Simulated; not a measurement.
# EuCd2P2: how far a computed U hangs on its recipe

Wanted: U for Eu in EuCd2P2 without fitting to experiment, with its cost and its spread between recipes.

Main program and level: unnamed code; functionals named at each step; plane waves, U on orthogonalised atomic orbitals unless named otherwise, collinear spin, no spin–orbit coupling.

**1. The structure**

The structure is trigonal, space group P-3m1 (No. 164). The conventional cell has a = 4.340 Å, b = 4.340 Å, c = 7.133 Å, α = 90.00°, β = 90.00°, γ = 120.00°. Eu has 6 P at 3.06 Å nearest. Cd has 4 P at 2.64 to 2.79 Å nearest. P has 4 Cd at 2.64 to 2.79 Å and 3 Eu at 3.06 Å nearest. Farther neighbours are not listed.

As a file:

```cif
data_structure
_symmetry_space_group_name_H-M 'P-3m1'
_symmetry_Int_Tables_number 164
_cell_length_a 4.3397
_cell_length_b 4.3397
_cell_length_c 7.1326
_cell_angle_alpha 90.000
_cell_angle_beta 90.000
_cell_angle_gamma 120.000
_cell_volume 116.33
loop_
_atom_site_label
_atom_site_type_symbol
_atom_site_symmetry_multiplicity
_atom_site_Wyckoff_symbol
_atom_site_fract_x
_atom_site_fract_y
_atom_site_fract_z
_atom_site_occupancy
Eu1 Eu 1 a 0.00000 0.00000 0.00000 1
Cd1 Cd 2 d 0.66667 0.33333 0.36159 1
P1 P 2 d 0.66667 0.33333 0.75297 1
```

The cell comes from a database of computed structures, and need not be the one that the compound takes in experiment.

**2. Choosing the state**

The response depends on the magnetic state, so a state is chosen first, with a typed U.

2 starts were run under PBE with U = 6.12 eV on Eu f, ortho-atomic projectors; the lowest per atom is taken, and its run is shown. Energies are taken at zero occupation width.

input.yaml reads:

```yaml
crystal:
  lattice:
    - [4.339728551, 0.0, 0.0]
    - [-2.169864275, 3.758315171, 0.0]
    - [0.0, 0.0, 7.13261692]
  atoms:
    - { symbol: Eu, position: [0.0, 0.0, 0.0], spin: 7.0 }
    - { symbol: Cd, position: [0.666666667, 0.333333333, 0.36159118] }
    - { symbol: Cd, position: [0.333333333, 0.666666667, 0.63840882] }
    - { symbol: P, position: [0.666666667, 0.333333333, 0.75297234] }
    - { symbol: P, position: [0.333333333, 0.666666667, 0.24702766] }
magnetization:
  spin_polarized: true
kpoints:
  mp_grid: { grid: [8, 8, 4] }
hamiltonian:
  xc: pbe
  hubbard:
    sites: [{ species: Eu, l: f, u_eff: 6.12 }]
    projectors: ortho-atomic
scf:
  occupations: { method: fermi_dirac, width: 0.1 }
output:
  eigenvalues: true
```

On the command line:

```console
$ dft run input.yaml --threads 4 --pin off --max-ram 8192MiB --backend cpu --events-out ev --progress --plain --runs-dir out
```

Numbers of over 12 decimals in the logs are rounded to 6 here.

The log of the run:

```text
Engine: dft, aarch64-unknown-linux-gnu
Pseudopotentials: kind: paw
Pseudopotential: Eu, paw, valence charge 17, recommended cutoff 420 eV (normal), Eu.paw
Pseudopotential: Cd, paw, valence charge 20, recommended cutoff 420 eV (normal), Cd.paw
Pseudopotential: P, paw, valence charge 5, recommended cutoff 420 eV (normal), P.paw
Functional definition: PBE
  parameter kappa = 0.804
  parameter beta = 0.066725
  exchange = pbe_x(kappa = kappa, mu = beta*pi^2/3)
  correlation = pbe_c(beta = beta)
Crystal: 5 atoms, lattice volume = 116.333 Å³
Basis set: ecut = 420 eV, 2273 PW (Γ)
Bands: 47, of which v1, the nominal top of the filled ones, is band 34 counted from 1 (33 counted from 0)
Symmetry: 12 space group operations
Space group: P-3m1 (ITA 164), of the structure as read, at distance tolerance 4.9e-5 Å
Magnetic group: BNS 164.85 (UNI 1315), of the structure as read, at distance tolerance 4.9e-5 Å
k-points: 35 of 256
Non-local potential: Eu, projectors of the file, l = 0: 3, l = 1: 2, l = 2: 2, l = 3: 3
Non-local potential: Cd, projectors of the file, l = 0: 3, l = 1: 2, l = 2: 2, l = 3: 1
Non-local potential: P, projectors of the file, l = 0: 2, l = 1: 2, l = 2: 2
PAW form: soft (Blöchl's): semilocal exchange-correlation on the pseudo side does not see the compensation charge
PAW one-centre angular grid: Eu, 590 points (default); XC on 64 Gauss nodes
PAW one-centre angular grid: Cd, 590 points (default); XC on 64 Gauss nodes
PAW one-centre angular grid: P, 110 points (default); XC on 64 Gauss nodes
[...]
Magnetization: 6.9994 μB (36.9997 up, 30.0003 down)
Absolute magnetization: 7.1642 μB (∫|ρ↑−ρ↓|, with the PAW one-centre terms)
Spin contamination: 0.0129 ħ² per cell (⟨S²⟩ above its minimum at these occupations)
Per-site moments (μB) at R_I (Å): [(6.890854, 1.263505), (-0.00318935, 1.087113), (-0.00318935, 1.087113), (-0.027102, 1.087113), (-0.027102, 1.087113)]
Free energy (F): -26789.599699 eV
Harris-Foulkes:  -26789.599699 eV  (|F-HF|=6.18e-10)
Internal energy: -26789.598257 eV  (E = F + TS)
E sigma→0 (E₀):  -26789.598978 eV
Entropy (-TS):   -0.001441 eV (-0.288 meV/atom)
Fermi energy:    11.127854 eV
--- Per-component energies (eV) ---
  E_band       = -894.777388
  E_kinetic    = 1499.580352
  E_local      = -9475.113679  (includes V_loc(G=0)·N_el)
  E_nonlocal   = 614.381849
  E_hartree    = 4287.839598
  E_xc         = -654.396148
  E_vxc        = -768.755514  (∫ρ·V_xc dr)
  E_hubbard    = 0.178431  (on-site DFT+U / exact-exchange correction)
  E_vhub       = -20.953971  (the Hubbard potential's part of the band-sum identity)
  E_paw        = -15695.384261  (= ΣΔE_a)
  E_vpaw       = -1319.597242  (= ΣTr[D̂ρ^β])
  E_aug_tail   = 0.000032  (compensation charges beyond the density's cutoff)
  E_ewald      = -7366.684432
  E_smearing   = -0.001441  (= −TS)
  E_closure    = -0.000000  (closes the sum)
  Σ components = -26789.599699   (vs F -26789.599699, Δ=0.00e0)
--- Band table (eV; the first three rows and the last of 70) ---
  k-point 0 ↑: bands = [... 30 lower, 9.1625, 9.2069, 9.2069, 9.2355, 10.8832, 10.8832, 10.9053, 11.3290, ... 9 higher]
  k-point 1 ↑: bands = [... 30 lower, 9.1621, 9.2355, 9.3662, 9.3662, 9.8837, 10.6337, 10.6337, 11.5122, ... 9 higher]
  k-point 2 ↑: bands = [... 30 lower, 9.1631, 9.2355, 9.3298, 9.5516, 9.5516, 10.3612, 10.3612, 11.4324, ... 9 higher]
  k-point 34 ↓: bands = [... 30 lower, 12.8257, 13.2520, 14.2676, 14.4781, 15.1371, 15.2799, 16.4065, 16.8211, ... 9 higher]
Occupation matrices written to <dir>
[key lines of the parts left out:]
SCF converged after 14 iterations (8 of them in the search for the orbital order of the open f shells)
```

It took 16 s on 4 threads of Arm Neoverse V1, shared host; peak memory 0.64 GiB.

```tsv
start	atoms	final state	energy (meV an atom)
parallel +	5	ferromagnetic	0.0
compensated q=(0,1/2,0) +−	10	antiferromagnetic	0.5
```

Spin moment in the sphere by atom:

```tsv
atom	spin moment in the sphere (μB)
Eu1	6.89
Cd2	0.00
Cd3	0.00
P4	-0.03
P5	-0.03
```

Spin density of the compensated q=(0,1/2,0) +− start:

Spin density in the bc plane at fractional x = 0.333, with atoms of Cd and P within 0.2 Å of it.

Ten even steps from '0' (-2.94 × 1e-2 e/Å³) to '9' (2.94 × 1e-2 e/Å³), each cell a mean:
```
799865554443200134445556
677765554443322234445556
566655554444433344445555
555555554444444444445555
555555444444444444555555
554444454444445555545555
554444554544445555445455
554444455444445555544555
554444444444445555555555
555445554444444554445555
555555554444444444445555
555555544444444444455555
555554444454444445555545
555554444555444445555444
555554445555444445554444
555555555554444444444445
666665555544333334444455
788765554443211234445556
799866554443200133445556
```
Columns run along b (8.7 Å), rows up along c (7.1 Å). Atoms in or near the plane, at fractional coordinates: Cd at (0.33, 0.64), Cd at (0.83, 0.64), P at (0.33, 0.25), P at (0.83, 0.25).

**3. PBE**

A run without U, to see what the plain functional makes of this start.

input.yaml: that of step 2 with these lines changed.

```diff
@@ -6,3 +6,3 @@
   atoms:
-    - { symbol: Eu, position: [0.0, 0.0, 0.0], spin: 7.0 }
+    - { symbol: Eu, position: [0.0, 0.0, 0.0], spin: 7.6 }
     - { symbol: Cd, position: [0.666666667, 0.333333333, 0.36159118] }
@@ -14,8 +14,5 @@
 kpoints:
-  mp_grid: { grid: [8, 8, 4] }
+  mp_grid: { grid: [9, 9, 5] }
 hamiltonian:
   xc: pbe
-  hubbard:
-    sites: [{ species: Eu, l: f, u_eff: 6.12 }]
-    projectors: ortho-atomic
 scf:
```

The log of the run:

```text
Warning: where an SCF of this run starts from atoms to list the orders of its open shells, Eu (site 0, from 0) starts with 6.32 μB on its 4f shell and 0.68 μB on its 5d shell, in the place of the 7.60 μB that the deck gives it: its open shells can hold no more by Hund's first rule. To start from spheres of the given moment, type scf.initial_density.shell_occupations: []
[...]
Crystal: 5 atoms, lattice volume = 116.333 Å³
Basis set: ecut = 420 eV, 2273 PW (Γ)
Bands: 45, of which v1, the nominal top of the filled ones, is band 34 counted from 1 (33 counted from 0)
Symmetry: 12 space group operations
[...]
k-points: 50 of 405
[...]
Starting moments: Σ|m| = 7.6 μB on 1 of 5 sites
[...]
SCF iter   1: F=—  HF=-26790.456761 eV  |F-HF|=—  |Δ(HF+E_count)|=         —  Δρ=3.47e-2 (↑3.47e-2 ↓2.44e-2)  dr2=6.93e0  dr2_m=4.11e-1  M=6.963 μB ∫|m|=7.072 μB  β_m=0.30  ethr=3.10e-3  ⟨swp⟩=6.4  Hψ=16527  notcnv=0
[...]
SCF iter  13: F=-26789.926508 eV  HF=-26789.926508 eV  |F-HF|=9.89e-8  |Δ(HF+E_count)|=   1.60e-8  Δρ=8.54e-6 (↑8.54e-6 ↓4.66e-7)  dr2=9.31e-8  dr2_m=1.93e-8  M=6.972 μB ∫|m|=7.094 μB  ethr=4.03e-11  ⟨swp⟩=7.8  Hψ=18744  notcnv=0
SCF 1 converged in 13 iterations: F = -26789.926508 eV  dr2 = 9.31e-8
[...]
SCF converged after 13 iterations
Magnetization: 6.9718 μB (36.9859 up, 30.0141 down)
Absolute magnetization: 7.0967 μB (∫|ρ↑−ρ↓|, with the PAW one-centre terms)
[...]
Per-site moments (μB) at R_I (Å): [(6.760967, 1.263505), (0.00332709, 1.087113), (0.00332709, 1.087113), (-0.021253, 1.087113), (-0.021253, 1.087113)]
Free energy (F): -26789.926508 eV
[...]
Internal energy: -26789.876160 eV  (E = F + TS)
E sigma→0 (E₀):  -26789.901334 eV
Entropy (-TS):   -0.050347 eV (-10.069 meV/atom)
Fermi energy:    11.619328 eV
[...]
--- Band table (eV; the first three rows and the last of 100) ---
  k-point 0 ↑: bands = [... 30 lower, 11.0351, 11.1086, 11.1086, 11.1696, 11.3076, 11.4958, 11.5374, 11.5374, ... 7 higher]
  k-point 1 ↑: bands = [... 30 lower, 10.9801, 11.1092, 11.1092, 11.1581, 11.1696, 11.4613, 11.4613, 11.6611, ... 7 higher]
  k-point 2 ↑: bands = [... 30 lower, 10.9907, 11.1097, 11.1097, 11.1601, 11.1696, 11.3748, 11.3748, 11.4522, ... 7 higher]
  k-point 49 ↓: bands = [... 30 lower, 13.0862, 13.0862, 14.3224, 14.5772, 14.5772, 14.9529, 15.7030, 15.7030, ... 7 higher]
```

It took 13 s on 4 threads; peak memory 0.68 GiB; 48 s of CPU time.

This step gave:

```
magnetization  : 6.972 μB
final state    : ferromagnetic
largest moment : 6.761 μB
```

**4. PBE, one cell**

The cheapest recipe shifts the site in the one cell.

input.yaml: that of step 3 with these lines changed.

```diff
@@ -14,5 +14,8 @@
 kpoints:
-  mp_grid: { grid: [9, 9, 5] }
+  mp_grid: { grid: [7, 7, 4] }
 hamiltonian:
   xc: pbe
+  hubbard:
+    sites: [{ species: Eu, l: f, u_eff: linear-response }]
+    projectors: ortho-atomic
 scf:
```

The log of the run:

```text
[...]
davidson cushion auto → off  (block headroom 7 ≥ Hubbard manifold empty extent 4; pin scf.eigensolver.cushion to override)
LR-U cycle 1: input U_eff = [0.000] eV
Crystal: 5 atoms, lattice volume = 116.333 Å³
Basis set: ecut = 420 eV, 2273 PW (Γ)
Bands: 45, of which v1, the nominal top of the filled ones, is band 34 counted from 1 (33 counted from 0)
Symmetry: 12 space group operations
[...]
k-points: 28 of 196
[...]
Starting moments: Σ|m| = 7.6 μB on 1 of 5 sites
[...]
SCF iter   9: F=—  HF=-26789.332261 eV  |F-HF|=—  |Δ(HF+E_count)|=   6.77e-1  Δρ=2.12e-2 (↑2.12e-2 ↓3.30e-3)  dr2=7.01e-1  dr2_m=9.93e-2  M=6.997 μB ∫|m|=7.152 μB  β_m=0.30  ethr=6.59e-4  ⟨swp⟩=3.8  Hψ=5849  notcnv=0
[...]
spin-set hold released at iteration 9 (site moments contracting): the magnetisation degrees of freedom join the quasi-Newton model from the next iteration; the mixer history was flushed
[...]
SCF iter  23: F=-26789.924665 eV  HF=-26789.924665 eV  |F-HF|=0.00e0  |Δ(HF+E_count)|=  1.46e-11  Δρ=4.20e-8 (↑4.20e-8 ↓2.28e-8)  dr2=3.85e-12  dr2_m=2.99e-13  M=6.965 μB ∫|m|=7.087 μB  ethr=1.71e-12 (applied; sched 1.00e-12)  ⟨swp⟩=2.0  Hψ=4443  notcnv=0
SCF 1 converged in 23 iterations: F = -26789.924665 eV  dr2 = 3.85e-12
[...]
Starting moments: Σ|m| = 7.6 μB on 1 of 5 sites; this step starts from the density that it was given
[...]
SCF 2 converged in 11 iterations: F = -26789.839183 eV  dr2 = 9.92e-13
LR-U cycle 1: largest |computed − input| of the U and V asked for = 6.7956 eV
LR-U result after 1 cycle(s), on one cell, whose images are shifted too, at d_alpha = 0.0125 eV:
  orbit [0]: n₀ = 6.8392, χ₀ = -0.3683 eV⁻¹, χ = -0.1051 eV⁻¹, U = 6.796 eV (written back: yes)
Signs of the perturbation — each orbit's converged response is one sign's alone; on orbit [0], the minus sign is not solved: the plus sign's trace and free energy read its response alike
[...]
SCF 3 converged in 13 iterations: F = -26789.577890 eV  dr2 = 1.09e-8
SCF converged after 13 iterations
Magnetization: 6.9994 μB (36.9997 up, 30.0003 down)
Absolute magnetization: 7.1666 μB (∫|ρ↑−ρ↓|, with the PAW one-centre terms)
[...]
Per-site moments (μB) at R_I (Å): [(6.896094, 1.263505), (-0.00346475, 1.087113), (-0.00346475, 1.087113), (-0.027217, 1.087113), (-0.027217, 1.087113)]
Free energy (F): -26789.577890 eV
[...]
Internal energy: -26789.576431 eV  (E = F + TS)
E sigma→0 (E₀):  -26789.577161 eV
Entropy (-TS):   -0.001459 eV (-0.292 meV/atom)
Fermi energy:    11.106740 eV
[...]
--- Band table (eV; the first three rows and the last of 56) ---
  k-point 0 ↑: bands = [... 30 lower, 8.8776, 8.9500, 9.2085, 9.2085, 10.8516, 10.8516, 10.8664, 11.3308, ... 7 higher]
  k-point 1 ↑: bands = [... 30 lower, 8.8774, 8.9500, 9.3576, 9.3576, 9.8067, 10.5961, 10.5961, 11.5095, ... 7 higher]
  k-point 2 ↑: bands = [... 30 lower, 8.8779, 8.9500, 9.0704, 9.5537, 9.5537, 10.3093, 10.3093, 11.4337, ... 7 higher]
  k-point 27 ↓: bands = [... 30 lower, 12.9171, 13.1170, 14.4156, 14.6549, 14.9682, 15.0991, 16.1890, 17.1637, ... 7 higher]
Occupation matrices written to <dir>
```

Elapsed: 25 s, on 4 threads; peak memory 0.68 GiB.

Site by site:

```tsv
site	electrons	χ₀ (1/eV)	χ (1/eV)	U (eV)
Eu1	6.839	-0.3683	-0.1051	6.80
```

For Eu1 the on-site elements alone give 1/χ₀ − 1/χ = 6.80 eV, the inverses of the full matrices 6.80 eV, and the program reports 6.80 eV. The state, moments and gap printed next belong to the closing SCF at this U.

This step gave:

* magnetization: 6.999 μB
* final state: ferromagnetic
* largest moment: 6.896 μB

U on Eu is 6.80 eV. All images of the site are shifted together here, so the value is not converged.

**5. PBE, q-mesh 2×2×1**

A mesh of wavevectors stands for a supercell in which the shifted site is farther from its images.

input.yaml: that of step 4 with these lines changed.

```diff
@@ -14,3 +14,3 @@
 kpoints:
-  mp_grid: { grid: [7, 7, 4] }
+  mp_grid: { grid: [8, 8, 4] }
 hamiltonian:
@@ -20,2 +20,3 @@
     projectors: ortho-atomic
+    lr: { qmesh: [2, 2, 1] }
 scf:
```

The log of the run:

```text
[...]
LR-U cycle 1: input U_eff = [0.000] eV
Crystal: 5 atoms, lattice volume = 116.333 Å³
Basis set: ecut = 420 eV, 2273 PW (Γ)
Bands: 45, of which v1, the nominal top of the filled ones, is band 34 counted from 1 (33 counted from 0)
Symmetry: 12 space group operations
[...]
k-points: 35 of 256
[...]
Starting moments: Σ|m| = 7.6 μB on 1 of 5 sites
[...]
SCF iter  22: F=-26789.926296 eV  HF=-26789.926296 eV  |F-HF|=0.00e0  |Δ(HF+E_count)|=  5.09e-11  Δρ=4.67e-8 (↑4.67e-8 ↓3.13e-8)  dr2=9.15e-12  dr2_m=2.36e-13  M=6.969 μB ∫|m|=7.091 μB  ethr=1.86e-12 (applied; sched 1.00e-12)  ⟨swp⟩=2.8  Hψ=5637  notcnv=0
SCF 1 converged in 22 iterations: F = -26789.926296 eV  dr2 = 9.15e-12
[...]
LR-U reference ψ shed before the perturbed-orbit SCFs — 0.11 GiB of wavefunction and exchange-operator storage released
NSCF: frozen V_eff on 35 k-points
[...]
DFPT response loops at q = (0, -0.5, 0) (fractional): preconditioner auto → Kerker (q_TF=auto, 2.489 Å⁻¹) (partly filled bands, converged f_vac=0.026); β = 1.00, the filter's whole step (`scf.mixing.beta` (0.30) is not read by the response loops under this deck's `scf.mixing.preconditioner`; to damp them name `kerker` or `kerker_dos`, under which they read `scf.mixing.beta`, and type it under 1.00, their step now; both keys bind the ground state too); Broyden in place of MSR1
[...]
LR-U cycle 1: largest |computed − input| of the U and V asked for = 7.4734 eV
LR-U result after 1 cycle(s), on the 2×2×1 q mesh at shift [0, 0, 0]:
[...]
q = [0.0000, 0.0000, 0.0000], weight 0.2500: sites [0] shifted on 35 pairs of k-points with 45 bands, 7 passes, the loops' stops and last bands leave some 3.3e-5 eV⁻¹ in χ
[...]
SCF 2 converged in 13 iterations: F = -26789.563288 eV  dr2 = 1.20e-8
SCF converged after 13 iterations
Magnetization: 6.9996 μB (36.9998 up, 30.0002 down)
Absolute magnetization: 7.1693 μB (∫|ρ↑−ρ↓|, with the PAW one-centre terms)
[...]
Per-site moments (μB) at R_I (Å): [(6.900709262909, 1.263505), (-0.00365951, 1.087113), (-0.00365951, 1.087113), (-0.027418, 1.087113), (-0.027418, 1.087113)]
Free energy (F): -26789.563288 eV
[...]
Internal energy: -26789.562138 eV  (E = F + TS)
E sigma→0 (E₀):  -26789.562713 eV
Entropy (-TS):   -0.001150 eV (-0.230 meV/atom)
Fermi energy:    11.098512 eV
[...]
--- Band table (eV; the first three rows and the last of 70) ---
  k-point 0 ↑: bands = [... 30 lower, 8.5866, 8.6585, 9.2087, 9.2087, 10.8247, 10.8247, 10.8328, 11.3314, ... 7 higher]
  k-point 1 ↑: bands = [... 30 lower, 8.5865, 8.6584, 9.3527, 9.3527, 9.7506, 10.5654, 10.5654, 11.5066, ... 7 higher]
  k-point 2 ↑: bands = [... 30 lower, 8.6585, 8.6761, 8.8111, 9.5544, 9.5544, 10.2683, 10.2683, 11.4342, ... 7 higher]
  k-point 34 ↓: bands = [... 30 lower, 12.8295, 13.2554, 14.2767, 14.4863, 15.1548, 15.2904, 16.4172, 16.8415, ... 7 higher]
Occupation matrices written to <dir>
```

It took 1.7 min on 4 threads; peak memory 1.6 GiB.

The response of each shell:

```tsv
site	electrons	χ₀ (1/eV)	χ (1/eV)	U (eV)
Eu1	6.841	-0.6339	-0.1097	7.47
```

For Eu1 the on-site elements alone give 1/χ₀ − 1/χ = 7.53 eV, the inverses of the full matrices 7.38 eV, and the program reports 7.47 eV, after an interpolation towards a dense mesh that it makes on unshifted meshes and on single cells of several shells. The state, moments and gap printed next belong to the closing SCF at this U.

Numbers from this step:

* magnetization: 7 μB
* final state: ferromagnetic
* largest moment: 6.901 μB

U on Eu is 7.47 eV here against 6.80 eV (+10 %) in the run that differs in the way the response is sampled and in its k-mesh (PBE, one cell), at 4.3 times its CPU time. Only one of the two values carries the program's interpolation, which is part of the difference.

**6. PBE, one cell**

This input is changed on purpose, to see how the response run answers a poor choice.

input.yaml: that of step 5 with these lines changed.

```diff
@@ -14,3 +14,3 @@
 kpoints:
-  mp_grid: { grid: [8, 8, 4] }
+  mp_grid: { grid: [10, 10, 6] }
 hamiltonian:
@@ -20,5 +20,6 @@
     projectors: ortho-atomic
-    lr: { qmesh: [2, 2, 1] }
+    lr: { max_cycles: 5 }
 scf:
   occupations: { method: fermi_dirac, width: 0.1 }
+  max_iter: 100
 output:
```

The log of the run:

```text
Error: inconsistent input (hamiltonian.hubbard.lr, hamiltonian.hubbard.sites[].u_eff, hamiltonian.hubbard.v[].v): tol/max_cycles/mixing control the self-consistent fixed-point loop, which the one-shot `linear-response` keyword does not run (on `qmesh` it reads tol unless dr2_threshold is set) — spell `self-consistent` on the computed `u_eff:` / `v:` or unset them
```

It took 0.06 s on 4 threads; peak memory 0.083 GiB.

The input was rejected at the start.

The program's message: “Error: inconsistent input (hamiltonian.hubbard.lr, hamiltonian.hubbard.sites[].u_eff, hamiltonian.hubbard.v[].v): tol/max_cycles/mixing control the self-consistent fixed-point loop, which the one-shot …”

The fault put into the input: cycles asked of a one-shot U.

[end of part 1 of 2]

[Logs and program files are shortened in this print: banners, set-up blocks, solver, clock and traceback lines can be left out without a mark of their own.]

[Logs are printed without paths, hosts, clocks, repeated set-up lines and the standing remarks that a program may print on its own settings, such as how far it seeks lower states.]

[Hosts, paths, dates, database ids (printed as entryN), source tags and the programs' standing remarks are cut or masked in the printed files.]

[Where a cell is said to come from a database of computed structures, the database is the Materials Project.]
